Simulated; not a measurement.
# SbSI (Pnma): the dielectric response by several routes, part 2 of 2

How strongly does SbSI (Pnma) screen? Routes: perturbation theory, a sum over states and the RPA step of G0W0.

Linear response on LDA, plane waves, PAW. Known limits of the many-body steps: not at the basis limit; no spin-orbit coupling; coarse k mesh.

So far. Step 2 (Response to a homogeneous field): One over ε∞ averages 0.10, well under the quarter of exact exchange in PBE0, which by this rule of thumb may open the gap too far. Step 3 (Independent-particle spectrum): The sum gives ε∞ = 9.97, 15.39 and 12.83 without local fields.

The database entry behind the starting cell differs from later determinations by our own check (chain axis about 1.5 % long), so it need not match the best structure at ambient conditions.

**3. Independent-particle spectrum (continued)**

Level of this step: independent-particle optics on LDA, plane waves, PAW.

Independent particles, no local fields, Gaussian width 0.2 eV. Table of loss function by photon energy; read off at these points:

```
photon energy (eV)      xx       yy      zz
               1.0       0        0       0
               2.0  0.0180  0.00957  0.0186
               3.0  0.0353   0.0381  0.0378
               4.0  0.0817   0.0599  0.0790
               5.0   0.109   0.0833   0.132
               6.0   0.218    0.310   0.356
               7.0   0.172    0.323   0.223
               8.0   0.198    0.215   0.199
               9.0   0.185    0.248   0.195
              10.0   0.204    0.272   0.239
              11.0   0.284    0.366   0.307
              12.0   0.368    0.482   0.367
              13.0   0.499    0.672   0.617
              14.0   0.798    0.996   0.932
              15.0    1.29     1.47    1.32
              16.0    1.82     1.67    1.67
              17.0    2.75     2.69    2.69
              17.6    3.20     3.26    3.15
              18.0    3.53     3.15    3.41
              18.2    3.63     3.18    3.46
              18.3    3.64     3.18    3.45
              19.0    3.01     2.85    2.57
              20.0    1.72     1.77    1.77
              21.0    1.02    0.984    1.11
              22.0   0.595    0.572   0.654
              23.0   0.387    0.406   0.423
              24.0   0.282    0.286   0.298
              25.0   0.225    0.223   0.216
```

**4. RPA screening from the G0W0 run**

G0W0 replaces the xc potential by the self-energy, built once from these orbitals. Only a window of levels is corrected, while the sums run over the empty bands that the input names.

This step: G0W0 on LDA, plane waves, PAW.

Input file input.yaml:

```yaml
crystal:
  lattice:
    - [8.49, 0.0, 0.0]
    - [0.0, 4.16, 0.0]
    - [0.0, 0.0, 10.1]
  atoms:
    - { symbol: Sb, position: [0.1164504664, 0.25, 0.8747998122] }
    - { symbol: Sb, position: [0.8835495336, 0.75, 0.1252001878] }
    - { symbol: Sb, position: [0.6164504664, 0.25, 0.6252001878] }
    - { symbol: Sb, position: [0.3835495336, 0.75, 0.3747998122] }
    - { symbol: S, position: [0.8426985438, 0.25, 0.9594393797] }
    - { symbol: S, position: [0.1573014562, 0.75, 0.0405606203] }
    - { symbol: S, position: [0.3426985438, 0.25, 0.5405606203] }
    - { symbol: S, position: [0.6573014562, 0.75, 0.4594393797] }
    - { symbol: I, position: [0.5156151656, 0.25, 0.1753025536] }
    - { symbol: I, position: [0.4843848344, 0.75, 0.8246974464] }
    - { symbol: I, position: [0.0156151656, 0.25, 0.3246974464] }
    - { symbol: I, position: [0.9843848344, 0.75, 0.6753025536] }
kpoints:
  mp_grid: { grid: [2, 4, 2] }
hamiltonian:
  xc: lda
scf:
  occupations: { method: fixed }
gw:
  n_empty_bands: 1064
  ecut_chi: 120.0
  qp_bands: [v4, c4]
  qp_kpoints: band_edges
  screening: { model: contour_deformation }
```

On the command line:

```bash
dft run input.yaml --threads 3 --pin off --max-ram 92160MiB --backend cuda --events-out ev --progress --plain --runs-dir out --devices 1 --max-vram 13GiB
```

Numbers of over 12 decimals in the logs are rounded to 6 here.

Log:

```text
GPUs: using 1 of 1 available (devices: 1).
[...]
GPU FFT provider: cuFFT
GPU libraries: cuBLAS 13.8.2, cuFFT 12.4.0, cuSOLVER 12.3.4
Crystal: 12 atoms, lattice volume = 356.716 Å³
Basis set: ecut = 420 eV, 6941 PW (Γ)
Bands: 92, of which v1, the nominal top of the filled ones, is band 76 counted from 1 (75 counted from 0)
Symmetry: 8 space group operations
[...]
k-points: 12 of 16
[...]
0    80      8.7734   -10.1429    -3.6451   -14.1576  0.7538     9.1457     9.1430  root
[...]
11    77      9.0608    -9.7056    -3.7803   -13.8929  0.7563     9.4710     9.4677  root
    11    78      9.0608    -9.7056    -3.7803   -13.8929  0.7563     9.4710     9.4677  root
    11    79      9.0608    -9.7056    -3.7803   -13.8929  0.7563     9.4710     9.4677  root
    11    80      9.0608    -9.7056    -3.7803   -13.8929  0.7563     9.4710     9.4677  root
[key lines of the parts left out:]
SCF converged after 7 iterations
Free energy (F): -58248.678888 eV
Fermi energy:    6.470955 eV
```

Run time: 93 s. Hardware: 1 × NVIDIA H100 80GB HBM3 (shared by 6 runs) with 3 threads of AMD EPYC 7R13 (Zen 3), shared host; peak memory 5 GiB.

This step gave:

```
bands summed                                 : 1140
RPA ε∞ on this mesh (eigenvalues)            : 7.153, 10.40, 14.28
plane waves in the screening matrix          : 1063
G0W0 gap on the mesh                         : 2.149 eV
k of the valence top                         : 0, -0.5, -0.5
k of the conduction bottom                   : -0.5, 0, -0.5
starting gap on the mesh                     : 1.446 eV
least direct G0W0 gap on the computed points : 2.413 eV
```

The gap on the mesh goes from 1.45 eV to 2.15 eV, a correction of +0.70 eV. Between the two edge states, bare exchange in place of the xc potential would open the gap by 5.54 eV, and correlation takes back 4.83 eV.

Mean over the mesh in bins of 0.25 1/Å. The static inverse dielectric function, diagonal by length of q+G:

```
length of q+G (Å⁻¹)  static inverse dielectric function, diagonal
               0.34                                         0.153
               0.54                                         0.182
               0.79                                         0.262
               1.01                                         0.330
               1.26                                         0.412
               1.51                                         0.490
               1.73                                         0.557
               1.99                                         0.626
               2.25                                         0.685
               2.49                                         0.730
               2.75                                         0.771
               3.01                                         0.807
               3.25                                         0.836
               3.49                                         0.862
               3.75                                         0.887
               4.00                                         0.907
               4.25                                         0.925
               4.51                                         0.940
               4.76                                         0.952
               5.00                                         0.962
               5.26                                         0.970
               5.49                                         0.976
```

**5. The values together**

Times are wall times on 1 × NVIDIA H100 80GB HBM3 (shared by 6 runs) with 3 threads of AMD EPYC 7R13 (Zen 3), shared host, good to a factor of about two.

```csv
method,mesh,"ε∞, low",middle,high,mean,time
perturbation theory (local fields and xc kernel),4×6×2 (response on 672 points),7.68,10.10,14.21,10.66,1.7 min
sum over states (no local fields),4×6×2,9.97,12.83,15.39,12.73,2 min
"RPA with local fields, on the GW mesh",2×4×2,7.15,10.40,14.28,10.61,93 s
```

**6. What came out**

* perturbation theory (local fields and xc kernel): 7.68, 10.10, 14.21
* sum over states (no local fields): 9.97, 12.83, 15.39
* RPA with local fields, on the GW mesh: 7.15, 10.40, 14.28

In words: Mean Born effective charge: Sb1 4.27, S5 -2.17, I9 -2.11 e. Distinct peaks of the ε₂ (xx) stand at 3.4 and 6.6 eV; the one at 3.4 eV is strongest. The loss function (xx) has its highest peak at 18.3 eV. The sum without local fields gives 12.73 in the mean against 10.66 by perturbation theory; local fields lower ε∞ and the xc kernel gives part of it back, though the sum also carries the error of its own mesh. The RPA values on the 2×4×2 mesh average 0.99 times those of perturbation theory (means 10.61 and 10.66, which can hide unlike anisotropies). Without the xc kernel RPA should lie a little lower, and the mean does, by little. LDA usually puts the gap too low, which tends to raise ε∞. Ions are clamped, so the lattice part of the static constant is not in these numbers.

[Paths, hosts, dates, memory and timing lines, banners, echoed tables and standing remarks are left out of the program output.]

[Logs are printed without paths, hosts, clocks, repeated set-up lines and the standing remarks that a program may print on its own settings, such as how far it seeks lower states.]

[Runs of the session that timed out or met a known fault of the program may be left out.]

[Cells called generated may have been cut or substituted from an entry of the Crystallography Open Database or the Materials Project.]

[Hosts, paths, dates, database ids (printed as entryN), source tags and the programs' standing remarks are cut or masked in the printed files.]
